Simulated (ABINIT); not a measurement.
**Ag (Silver): phonons and their coupling to the electrons**

How strong is the electron-phonon coupling in Ag (Silver)?

Method: DFT PBE, scalar-relativistic, plane waves, PseudoDojo norm-conserving pseudopotentials, in ABINIT 10.8.3.

Most raw output is cut from this account.

## Step 1: Set-up

Symmetry: Fm-3m, No. 225, cubic system. Conventional cell: a = 4.085 Å, b = 4.085 Å, c = 4.085 Å, α = 90.00°, β = 90.00°, γ = 90.00°. Nearest to Ag lie 12 Ag at 2.89 Å.

## Step 2: A first look

A first run with smearing and empty bands tells whether the crystal has a gap, which decides between fixed occupations and smearing later on.

Input file probe.abi:

```
# ground state
tolvrs 1.0d-08
prtden 1
prtwf 1

# basis, mesh and filling
ecut 37.0
ngkpt 8 8 8
nshiftk 1
shiftk 0.0 0.0 0.0
istwfk *1
occopt 7
tsmear 0.005
nband 16
nstep 100
diemac 9.0
prtebands 0
prtgsr 0

# cell and atoms
acell 3*1.0 Angstrom
rprim 
    0.0 2.04275 2.04275
    2.04275 0.0 2.04275
    2.04275 2.04275 0.0
ntypat 1
znucl 47
natom 1
typat 1
xred 
    0.0 0.0 0.0
pp_dirpath "./pseudo"
pseudos "Ag.upf"
```

Command:

```
> OMP_NUM_THREADS=1 mpirun -n 16 abinit probe.abi > probe.log
```

Elapsed: 2.3 s, on 16 MPI ranks of Arm Neoverse V2, shared host.

Numbers from this step:

```
volume per atom   : 17.05 Å³
pressure          : 3.369 GPa
gap on the k-mesh : 0 eV
```

No gap opens on this mesh, so smearing is kept; the printed pressure holds the stress of the finite basis too.

## Step 3: Relaxation

The harmonic expansion needs vanishing forces, and a free crystal bears no stress, so cell and atoms are brought to rest. Stress is more sensitive to the basis than forces are: the last 3 Ha under the cutoff are smoothed with ecutsm, and the cutoff is raised above that of the later runs.

Input file relax.abi:

```
# relaxation
ionmov 2
optcell 2
dilatmx 1.08
ntime 40
tolmxf 1.0d-05
tolvrs 1.0d-14
prtwf 0
prtden 0
chksymtnons 0

# basis, mesh and filling
ecut 46.0
ecutsm 3.0
ngkpt 12 12 12
nshiftk 1
shiftk 0.0 0.0 0.0
istwfk *1
occopt 7
tsmear 0.01
nband 16
nstep 100
diemac 1000000.0
prtebands 0
prtgsr 0

# cell and atoms
acell 3*1.0 Angstrom
rprim 
    0.0 2.04275 2.04275
    2.04275 0.0 2.04275
    2.04275 2.04275 0.0
ntypat 1
znucl 47
natom 1
typat 1
xred 
    0.0 0.0 0.0
pp_dirpath "./pseudo"
pseudos "Ag.upf"
```

Command:

```
> OMP_NUM_THREADS=1 mpirun -n 16 abinit relax.abi > relax.log
```

It took 27 s on 16 MPI ranks.

Step by step:

```csv
step,energy less that of the first step (eV),largest force (eV/Å),volume (Å³)
1,0.0000,0.0000,17.05
2,-0.0063,0.0000,17.30
3,-0.0116,0.0000,17.81
4,-0.0117,0.0000,17.86
5,-0.0117,0.0000,17.86
```

| conventional cell, symmetrised | before | after | change |
| --- | --- | --- | --- |
| a (Å) | 4.085 | 4.150 | +1.6 % |
| b (Å) | 4.085 | 4.150 | +1.6 % |
| c (Å) | 4.085 | 4.150 | +1.6 % |
| volume (Å³/atom) | 17.05 | 17.86 | +4.8 % |

The relaxed structure:

```xyz
1
Lattice="0.0000 2.0748 2.0748 2.0748 0.0000 2.0748 2.0748 2.0748 0.0000" Properties=species:S:1:pos:R:3 pbc="T T T"
Ag    0.0000    0.0000    0.0000
```

This step gave:

```yaml
volume_per_atom: 17.86 Å³
pressure: 9.39e-5 GPa
```

The volume changes by +4.8 % in this run and stands +4.8 % from the first cell.

## Step 4: Self-consistent run for the response

First-order wavefunctions inherit every error of the ground state, hence the very tight tolvrs. Smearing stays on, as the first look found no gap above 0.3 eV.

Input file gs.abi:

```
# ground state
tolvrs 1.0d-16
prtden 1
prtwf 1

# basis, mesh and filling
ecut 37.0
ngkpt 12 12 12
nshiftk 1
shiftk 0.0 0.0 0.0
istwfk *1
occopt 7
tsmear 0.01
nband 16
nstep 100
diemac 1000000.0
prtebands 0
prtgsr 0

# cell and atoms
acell 3*1.0 Angstrom
rprim 
    0.0 2.07476169 2.07476169
    2.07476169 0.0 2.07476169
    2.07476169 2.07476169 0.0
ntypat 1
znucl 47
natom 1
typat 1
xred 
    0.0 0.0 0.0
pp_dirpath "./pseudo"
pseudos "Ag.upf"
```

Command:

```
> OMP_NUM_THREADS=1 mpirun -n 16 abinit gs.abi > gs.log
```

Wall time 3.8 s (16 MPI ranks); 58 s of CPU time.

Read from the output:

```yaml
pressure: -1.818 GPa
```

The cell stands at -1.8 GPa: the relaxation ran with a smoothed and higher cutoff, and the difference is a stress of the finite basis.

## Step 5: Linear response at Γ

At q = 0 one unit cell holds all displacements. The response is solved for single atoms along the cell's directions, and symmetry skips those that follow from others. The crystal is treated as a metal, which screens a static field, so no field response is asked.

Input file dfpt_gamma.abi:

```

# common to the responses
getwfk_filepath "gso_WFK"
kptopt 2
nqpt 1
qpt 0.0 0.0 0.0
asr 0
chneut 0

# displacements
rfphon 1
rfatpol 1 1
rfdir 1 1 1
tolvrs 1.0d-10
prtwf 0
prtpot 1

# basis, mesh and filling
ecut 37.0
ngkpt 12 12 12
nshiftk 1
shiftk 0.0 0.0 0.0
istwfk *1
occopt 7
tsmear 0.01
nband 16
nstep 100
diemac 1000000.0
prtebands 0
prtgsr 0

# cell and atoms
acell 3*1.0 Angstrom
rprim 
    0.0 2.07476169 2.07476169
    2.07476169 0.0 2.07476169
    2.07476169 2.07476169 0.0
ntypat 1
znucl 47
natom 1
typat 1
xred 
    0.0 0.0 0.0
pp_dirpath "./pseudo"
pseudos "Ag.upf"
```

Command:

```
> OMP_NUM_THREADS=1 mpirun -n 16 abinit dfpt_gamma.abi > dfpt_gamma.log
```

Wall time 8.1 s (16 MPI ranks); 2.1 min of CPU time.

With one atom there are acoustic modes alone, which should vanish; they come out at 3.08 cm⁻¹ in size, the error that the sum rule removes later.

## Step 6: Phonons on a q mesh

Linear response treats each wavevector of the 4×4×4 mesh in the unit cell; the first-order potentials are kept for the electron-phonon matrix elements.

Input file dfpt_q.abi:

```
ndtset 7

# wavevectors
qpt1 0.25 0.0 0.0
qpt2 0.5 0.0 0.0
qpt3 0.25 0.25 0.0
qpt4 0.5 0.25 0.0
qpt5 -0.25 0.25 0.0
qpt6 0.5 0.5 0.0
qpt7 -0.25 0.5 0.25

# displacements
getwfk_filepath "gso_WFK"
getwfq_filepath "gso_WFK"
kptopt 3
nqpt 1
rfphon 1
rfatpol 1 1
rfdir 1 1 1
tolvrs 1.0d-10
prtwf 0
prtpot 1

# basis, mesh and filling
ecut 37.0
ngkpt 12 12 12
nshiftk 1
shiftk 0.0 0.0 0.0
istwfk *1
occopt 7
tsmear 0.01
nband 16
nstep 100
diemac 1000000.0
prtebands 0
prtgsr 0

# cell and atoms
acell 3*1.0 Angstrom
rprim 
    0.0 2.07476169 2.07476169
    2.07476169 0.0 2.07476169
    2.07476169 2.07476169 0.0
ntypat 1
znucl 47
natom 1
typat 1
xred 
    0.0 0.0 0.0
pp_dirpath "./pseudo"
pseudos "Ag.upf"
```

Command:

```
> OMP_NUM_THREADS=1 mpirun -n 16 abinit dfpt_q.abi > dfpt_q.log
```

Run time: 8.1 min. Hardware: 16 MPI ranks.

Numbers from this step:

```
lowest mode on the q mesh (acoustic ones at the zone centre apart) : 48.07 cm⁻¹
```

Frequencies (cm⁻¹) before the sum rule at the irreducible wavevectors but Γ, which is solved apart; negative means imaginary. Frequencies by wavevector:

| q (fractions) | star | mode 1 | mode 2 | mode 3 |
| --- | --- | --- | --- | --- |
| 0.25 0 0 | 8 | 48.07 | 48.07 | 113.6 |
| 0.5 0 0 | 4 | 70.13 | 70.13 | 158.4 |
| 0.25 0.25 0 | 6 | 73.31 | 73.31 | 115.4 |
| 0.5 0.25 0 | 24 | 87.66 | 101.2 | 144.6 |
| -0.25 0.25 0 | 12 | 68.68 | 103 | 135.4 |
| 0.5 0.5 0 | 3 | 104.3 | 104.3 | 155 |
| -0.25 0.5 0.25 | 6 | 98.99 | 128.4 | 128.4 |

## Step 7: Dispersion

anaddb transforms the dynamical matrices to force constants and back along the path; points of the mesh come back as solved, but for the sum rule and, in polar crystals, the LO-TO term at Γ; the rest is interpolation.

Input file anaddb.abi:

```
ddb_filepath "all_DDB"
output_file "anaddb.abo"
outdata_prefix "anaddb"
ifcflag 1
ngqpt 4 4 4
nqshft 1
q1shft 0.0 0.0 0.0
asr 1
chneut 0
dipdip 0
dipquad 0
quadquad 0
enunit 0
eivec 0
nph1l 62
qph1l 
    0.0 0.0 0.0 1.0
    0.05 0.0 0.05 1.0
    0.1 0.0 0.1 1.0
    0.15 0.0 0.15 1.0
    0.2 0.0 0.2 1.0
    0.25 0.0 0.25 1.0
    0.3 0.0 0.3 1.0
    0.35 0.0 0.35 1.0
    0.4 0.0 0.4 1.0
    0.45 0.0 0.45 1.0
    0.5 0.0 0.5 1.0
    0.5125 0.025 0.5125 1.0
    0.525 0.05 0.525 1.0
    0.5375 0.075 0.5375 1.0
    0.55 0.1 0.55 1.0
    0.5625 0.125 0.5625 1.0
    0.575 0.15 0.575 1.0
    0.5875 0.175 0.5875 1.0
    0.6 0.2 0.6 1.0
    0.6125 0.225 0.6125 1.0
    0.625 0.25 0.625 1.0
    0.375 0.375 0.75 1.0
    0.3375 0.3375 0.675 1.0
    0.3 0.3 0.6 1.0
    0.2625 0.2625 0.525 1.0
    0.225 0.225 0.45 1.0
    0.1875 0.1875 0.375 1.0
    0.15 0.15 0.3 1.0
    0.1125 0.1125 0.225 1.0
    0.075 0.075 0.15 1.0
    0.0375 0.0375 0.075 1.0
    0.0 0.0 0.0 1.0
    0.05 0.05 0.05 1.0
    0.1 0.1 0.1 1.0
    0.15 0.15 0.15 1.0
    0.2 0.2 0.2 1.0
    0.25 0.25 0.25 1.0
    0.3 0.3 0.3 1.0
    0.35 0.35 0.35 1.0
    0.4 0.4 0.4 1.0
    0.45 0.45 0.45 1.0
    0.5 0.5 0.5 1.0
    0.5 0.475 0.525 1.0
    0.5 0.45 0.55 1.0
    0.5 0.425 0.575 1.0
    0.5 0.4 0.6 1.0
    0.5 0.375 0.625 1.0
    0.5 0.35 0.65 1.0
    0.5 0.325 0.675 1.0
    0.5 0.3 0.7 1.0
    0.5 0.275 0.725 1.0
    0.5 0.25 0.75 1.0
    0.5 0.225 0.725 1.0
    0.5 0.2 0.7 1.0
    0.5 0.175 0.675 1.0
    0.5 0.15 0.65 1.0
    0.5 0.125 0.625 1.0
    0.5 0.1 0.6 1.0
    0.5 0.075 0.575 1.0
    0.5 0.05 0.55 1.0
    0.5 0.025 0.525 1.0
    0.5 0.0 0.5 1.0
```

Input file mrgddb.in:

```
all_DDB
merged
8
dfpt_gammao_DDB
dfpt_qo_DS1_DDB
dfpt_qo_DS2_DDB
dfpt_qo_DS3_DDB
dfpt_qo_DS4_DDB
dfpt_qo_DS5_DDB
dfpt_qo_DS6_DDB
dfpt_qo_DS7_DDB
```

Command:

```
> mrgddb < mrgddb.in > mrgddb.log
> OMP_NUM_THREADS=1 anaddb anaddb.abi > anaddb.log
```

Run time: 0.58 s. Hardware: 1 thread.

Numbers from this step:

```yaml
lowest_frequency_on_the_path: 0 cm⁻¹
```

Anaddb. The phonon branches at the labelled points (cm⁻¹):

| point | branch 1 | branch 2 | branch 3 |
| --- | --- | --- | --- |
| Γ | 0 | 0 | 0 |
| halfway | 73 | 73 | 116 |
| X | 104 | 104 | 155 |
| halfway | 101 | 108 | 151 |
| U | 94 | 120 | 140 |
| jump to K | 94 | 120 | 140 |
| halfway | 53 | 80 | 123 |
| Γ | 0 | 0 | 0 |
| halfway | 48 | 48 | 114 |
| L | 70 | 70 | 158 |
| halfway | 82 | 103 | 146 |
| W | 99 | 128 | 128 |
| halfway | 102 | 111 | 147 |
| X | 104 | 104 | 155 |

All branches are real along the path.

## Step 8: Sums over the zone

Sums over the zone need many more wavevectors than were solved, so the interpolation is sampled on a dense mesh.

Input file anaddb.abi:

```
ddb_filepath "all_DDB"
output_file "anaddb.abo"
outdata_prefix "anaddb"
ifcflag 1
ngqpt 4 4 4
nqshft 1
q1shft 0.0 0.0 0.0
asr 1
chneut 0
dipdip 0
dipquad 0
quadquad 0
prtdos 2
ng2qpt 19 19 19
dosdeltae 4.5563e-06
ntemper 11
temperinc 100.0
tempermin 0.0
```

Command:

```
> OMP_NUM_THREADS=1 anaddb anaddb.abi > anaddb.log
```

It took 0.63 s on 1 thread.

This step gave:

```
share of modes beyond 3i cm⁻¹ on the dense interpolated mesh : 0
zero-point energy per atom                                   : 18.83 meV
heat capacity at 300 K                                       : 24.42 J/(mol atoms K)
vibrational entropy at 300 K                                 : 44.60 J/(mol atoms K)
```

Tetrahedra. Phonon density of states against wavenumber; read off at these points:

wavenumber (cm⁻¹), phonon density of states (1/cm⁻¹/cell) and a bar:
```
      0.0     0.0000 
     10.0     0.0001 
     20.0     0.0011 #
     30.0     0.0027 #
     40.0     0.0052 ###
     50.0     0.0089 #####
     60.0     0.0150 ########
     70.0     0.0301 ################
     80.0     0.0372 ####################
     90.0     0.0395 ######################
     97.0     0.0410 ######################
    100.0     0.0338 ##################
    110.0     0.0236 #############
    120.0     0.0192 ###########
    130.0     0.0094 #####
    140.0     0.0501 ###########################
    144.0     0.0548 ##############################
    150.0     0.0207 ###########
    160.0     0.0000
```

Harmonic thermodynamic functions per atom, summed over the density of states scaled to three modes an atom; melting is ignored. Thermodynamic functions:

| T (K) | F_vib (meV/atom) | S (J/mol-atom/K) | C_V (J/mol-atom/K) |
| --- | --- | --- | --- |
| 0 | 18.83 | 0 | 0 |
| 50 | 17.69 | 7.141 | 13.13 |
| 100 | 10.74 | 19.18 | 20.76 |
| 200 | -17.99 | 34.81 | 23.78 |
| 300 | -59.47 | 44.6 | 24.42 |
| 400 | -109.5 | 51.66 | 24.64 |
| 500 | -166 | 57.17 | 24.75 |
| 600 | -227.7 | 61.69 | 24.81 |
| 700 | -293.7 | 65.52 | 24.84 |
| 800 | -363.3 | 68.84 | 24.87 |
| 900 | -436.2 | 71.77 | 24.88 |
| 1000 | -512 | 74.39 | 24.89 |

At 300 K the heat capacity has reached 98 % of the Dulong-Petit value.

## Step 9: Levels on a dense mesh

The coupling is a sum over pairs of states at the Fermi level and needs a much denser mesh than the density does.

Input file nscf.abi:

```
# bands on a dense mesh
iscf -2
getden_filepath "gso_DEN"
tolwfr 1.0d-16
nbdbuf 2
prtwf 1

# basis, mesh and filling
ecut 37.0
ngkpt 36 36 36
nshiftk 1
shiftk 0.0 0.0 0.0
istwfk *1
occopt 7
tsmear 0.01
nband 16
nstep 100
diemac 1000000.0
prtebands 0
prtgsr 0

# cell and atoms
acell 3*1.0 Angstrom
rprim 
    0.0 2.07476169 2.07476169
    2.07476169 0.0 2.07476169
    2.07476169 2.07476169 0.0
ntypat 1
znucl 47
natom 1
typat 1
xred 
    0.0 0.0 0.0
pp_dirpath "./pseudo"
pseudos "Ag.upf"
```

Command:

```
> OMP_NUM_THREADS=1 mpirun -n 16 abinit nscf.abi > nscf.log
```

The job ended after 20 s (16 MPI ranks).

## Step 10: Electron-phonon sums

The double-delta sum over the Fermi surface is done by tetrahedra, which need no width.

Input file eph.abi:

```
# electron-phonon driver
optdriver 7
eph_task 1
getwfk_filepath "nscfo_WFK"
getddb_filepath "all_DDB"
getdvdb_filepath "all_DVDB"
ddb_ngqpt 4 4 4
eph_intmeth 2
eph_fsewin 0.15
symdynmat 0
dipdip 0
dipquad 0
quadquad 0
ph_ngqpt 12 12 12
ph_nqshift 1
ph_qshift 0.0 0.0 0.0
ph_intmeth 1
ph_smear 3.0 meV
ph_ndivsm 8
ph_nqpath 3
ph_qpath 
    0.0 0.0 0.0
    0.5 0.0 0.5
    0.625 0.25 0.625
prtphdos 0

# basis, mesh and filling
ecut 37.0
ngkpt 36 36 36
nshiftk 1
shiftk 0.0 0.0 0.0
istwfk *1
occopt 7
tsmear 0.01
nband 16
nstep 100
diemac 1000000.0
prtebands 0
prtgsr 0

# cell and atoms
acell 3*1.0 Angstrom
rprim 
    0.0 2.07476169 2.07476169
    2.07476169 0.0 2.07476169
    2.07476169 2.07476169 0.0
ntypat 1
znucl 47
natom 1
typat 1
xred 
    0.0 0.0 0.0
pp_dirpath "./pseudo"
pseudos "Ag.upf"
```

Command:

```
> mrgdv merge all_DVDB dfpt_gammao_POT1 dfpt_qo_DS1_POT1 dfpt_qo_DS1_POT2 dfpt_qo_DS2_POT1 dfpt_qo_DS2_POT2 dfpt_qo_DS3_POT1 dfpt_qo_DS4_POT1 dfpt_qo_DS4_POT2 dfpt_qo_DS4_POT3 dfpt_qo_DS5_POT1 dfpt_qo_DS5_POT3 dfpt_qo_DS6_POT1 dfpt_qo_DS7_POT1 dfpt_qo_DS7_POT2
> OMP_NUM_THREADS=1 mpirun -n 16 abinit eph.abi > eph.log
```

Run time: 44 s. Hardware: 16 MPI ranks; 12 min of CPU time.

This step gave:

```yaml
electron_phonon_coupling_constant: 0.1331
density_of_states_at_the_fermi_level: 0.2772 states/eV/cell
logarithmic_mean_frequency_weighted_by_the_coupling: 145 K
```

Couplings of single modes at the solved wavevectors; frequencies and widths converted from Hartree. Mode couplings:

| q (fractions) | mode | frequency (cm⁻¹) | lambda | linewidth (GHz) |
| --- | --- | --- | --- | --- |
| 0.25 0 0 | 1 | 48.2 | 0.0518 | 0.39 |
| 0.25 0 0 | 2 | 48.2 | 0.0518 | 0.39 |
| 0.25 0 0 | 3 | 113.6 | 0.0444 | 1.85 |
| 0.5 0 0 | 1 | 70.2 | 0.0178 | 0.28 |
| 0.5 0 0 | 2 | 70.2 | 0.0178 | 0.28 |
| 0.5 0 0 | 3 | 158.4 | 0.0367 | 2.98 |
| 0.25 0.25 0 | 1 | 73.4 | 0.0259 | 0.45 |
| 0.25 0.25 0 | 2 | 73.4 | 0.0259 | 0.45 |
| 0.25 0.25 0 | 3 | 115.5 | 0.105 | 4.53 |
| 0.5 0.25 0 | 1 | 87.7 | 0.0396 | 0.99 |
| 0.5 0.25 0 | 2 | 101.3 | 0.0696 | 2.31 |
| 0.5 0.25 0 | 3 | 144.7 | 0.0335 | 2.27 |
| -0.25 0.25 0 | 1 | 68.7 | 0 | 0 |
| -0.25 0.25 0 | 2 | 103.1 | 0.0446 | 1.53 |
| -0.25 0.25 0 | 3 | 135.4 | 0.0537 | 3.19 |
| 0.5 0.5 0 | 1 | 104.4 | 0.0015 | 0.05 |
| 0.5 0.5 0 | 2 | 104.4 | 0.0015 | 0.05 |
| 0.5 0.5 0 | 3 | 155 | 0.0349 | 2.71 |
| -0.25 0.5 0.25 | 1 | 99 | 0.1194 | 3.79 |
| -0.25 0.5 0.25 | 2 | 128.4 | 0.0558 | 2.98 |
| -0.25 0.5 0.25 | 3 | 128.4 | 0.0558 | 2.98 |

ω_log is not in the output file: it is worked out here from the mode couplings with the weights of the stars. The run also writes an interpolated α²F; it is smeared by 3 meV, which distorts soft spectra, and is not used here.

λ sums to 0.13 on the q mesh, where the acoustic modes at Γ count as zero; the strongest single coupling, 0.12, is that of mode 1 at q = (-0.25 0.5 0.25) (the Gaussian sums give totals of 0.17 and 0.14).

## Step 11: Coupling on the Fermi surface

The same sum with Gaussians of 0.14 eV shows how far λ hangs on the way of summing.

Changes to eph.abi since step 10:

```diff
@@ -7,3 +7,4 @@
 ddb_ngqpt 4 4 4
-eph_intmeth 2
+eph_intmeth 1
+eph_fsmear 0.005
 eph_fsewin 0.15
```

Command:

```
> OMP_NUM_THREADS=1 mpirun -n 16 abinit eph.abi > eph.log
```

It took 2.8 min on 16 MPI ranks.

This step gave:

| Item | Value |
| --- | --- |
| electron-phonon coupling constant | 0.1683 |
| logarithmic mean frequency weighted by the coupling | 145.2 K |

Couplings of single modes at the solved wavevectors; frequencies and widths converted from Hartree. Mode couplings:

```csv
q (fractions),mode,frequency (cm⁻¹),lambda,linewidth (GHz)
0.25 0 0,1,48.2,0.0593,0.45
0.25 0 0,2,48.2,0.0593,0.45
0.25 0 0,3,113.6,0.0339,1.42
0.5 0 0,1,70.2,0.02,0.32
0.5 0 0,2,70.2,0.02,0.32
0.5 0 0,3,158.4,0.0387,3.14
0.25 0.25 0,1,73.4,0.028,0.49
0.25 0.25 0,2,73.4,0.028,0.49
0.25 0.25 0,3,115.5,0.0921,3.98
0.5 0.25 0,1,87.7,0.0565,1.41
0.5 0.25 0,2,101.3,0.0907,3.01
0.5 0.25 0,3,144.7,0.0436,2.95
-0.25 0.25 0,1,68.7,0.0075,0.11
-0.25 0.25 0,2,103.1,0.0591,2.04
-0.25 0.25 0,3,135.4,0.0672,3.99
0.5 0.5 0,1,104.4,0.0068,0.24
0.5 0.5 0,2,104.4,0.0068,0.24
0.5 0.5 0,3,155,0.0681,5.3
-0.25 0.5 0.25,1,99,0.175,5.56
-0.25 0.5 0.25,2,128.4,0.0725,3.87
-0.25 0.5 0.25,3,128.4,0.0725,3.87
```

ω_log is not in the output file: it is worked out here from the mode couplings with the weights of the stars. The run also writes an interpolated α²F; it is smeared by 3 meV, which distorts soft spectra, and is not used here.

λ sums to 0.17 on the q mesh, where the acoustic modes at Γ count as zero, against 0.13 by tetrahedra; the strongest single coupling, 0.17, is that of mode 1 at q = (-0.25 0.5 0.25).

## Step 12: Electron-phonon sums

The same sum with Gaussians of 0.27 eV shows how far λ hangs on the way of summing.

Changes to eph.abi since step 11:

```diff
@@ -8,3 +8,3 @@
 eph_intmeth 1
-eph_fsmear 0.005
+eph_fsmear 0.01
 eph_fsewin 0.15
```

It took 2.7 min on 16 MPI ranks; 44 min of CPU time.

Numbers from this step:

* electron-phonon coupling constant: 0.144
* logarithmic mean frequency weighted by the coupling: 140.1 K

Couplings of single modes at the solved wavevectors; frequencies and widths converted from Hartree. Mode couplings:

```
 q (fractions)  mode  frequency (cm⁻¹)  lambda  linewidth (GHz)
      0.25 0 0     1              48.2  0.0619             0.46
      0.25 0 0     2              48.2  0.0619             0.46
      0.25 0 0     3             113.6  0.0435             1.82
       0.5 0 0     1              70.2  0.0184             0.29
       0.5 0 0     2              70.2  0.0184             0.29
       0.5 0 0     3             158.4  0.0367             2.98
   0.25 0.25 0     1              73.4    0.03             0.52
   0.25 0.25 0     2              73.4    0.03             0.52
   0.25 0.25 0     3             115.5  0.0679             2.93
    0.5 0.25 0     1              87.7  0.0477             1.19
    0.5 0.25 0     2             101.3  0.0719             2.39
    0.5 0.25 0     3             144.7  0.0339              2.3
  -0.25 0.25 0     1              68.7  0.0288             0.44
  -0.25 0.25 0     2             103.1  0.0459             1.58
  -0.25 0.25 0     3             135.4  0.0538              3.2
     0.5 0.5 0     1             104.4  0.0065             0.23
     0.5 0.5 0     2             104.4  0.0065             0.23
     0.5 0.5 0     3               155  0.0334              2.6
-0.25 0.5 0.25     1                99  0.1254             3.98
-0.25 0.5 0.25     2             128.4  0.0582             3.11
-0.25 0.5 0.25     3             128.4  0.0582             3.11
```

ω_log is not in the output file: it is worked out here from the mode couplings with the weights of the stars. The run also writes an interpolated α²F; it is smeared by 3 meV, which distorts soft spectra, and is not used here.

λ sums to 0.14 on the q mesh, where the acoustic modes at Γ count as zero, against 0.13 by tetrahedra; the strongest single coupling, 0.13, is that of mode 1 at q = (-0.25 0.5 0.25).

## Step 13: The ways of summing compared

On a dense enough mesh, tetrahedra and narrow Gaussians give the same coupling.

λ by way of summing:

| Fermi-surface sums | lambda (q mesh) | ω_log (K) | CPU time (s) |
| --- | --- | --- | --- |
| tetrahedra | 0.1331 | 145 | 701.7 |
| Gaussian 0.005 Ha | 0.1683 | 145.2 | 2646 |
| Gaussian 0.01 Ha | 0.144 | 140.1 | 2619 |

An estimate of Tc was made after this but is left out, as negligible.

On the q mesh λ spans 0.13 to 0.17, so the value hangs on the way of summing and is not settled.

## Step 14: Summary of results

| Item | Value |
| --- | --- |
| space group after relaxation | Fm-3m |
| volume per atom | 17.9 Å³ |
| q mesh | 4×4×4 |
| lowest mode on the q mesh (acoustic ones at the zone centre apart) | 48.1 cm⁻¹ |
| zero-point energy per atom | 18.8 meV |
| heat capacity at 300 K | 24.4 J/(mol atoms K) |
| vibrational entropy at 300 K | 44.6 J/(mol atoms K) |
| electron-phonon coupling constant | 0.133 |
| logarithmic mean frequency weighted by the coupling | 145 K |
| density of states at the Fermi level | 0.277 states/eV/cell |
| imaginary modes on the q mesh | none |

These meshes don't fix the electron-phonon coupling of Ag (Silver): λ on the q mesh runs from 0.13 to 0.17 with the way of summing, weak coupling throughout. Ag (Silver) is dynamically stable on the 4×4×4 mesh; its spectrum reaches 158 cm⁻¹. The base run prints -1.8 GPa, mostly the error of a finite basis; the relaxation, with a smoothed and higher cutoff, had brought the cell to rest. An error of this size shows a cutoff that is short for these files. These are harmonic frequencies at zero temperature: anharmonic shifts and linewidths and thermal expansion are left out. In a metal the frequencies hang on the k mesh and the smearing, most of all near Kohn anomalies.

[Host names and launcher messages were left out of these logs when they were recorded.]

[Logs are printed without paths, hosts, clocks, repeated set-up lines and the standing remarks that a program may print on its own settings, such as how far it seeks lower states.]

[Hosts, paths, dates, database ids (printed as entryN), source tags and the programs' standing remarks are cut or masked in the printed files.]
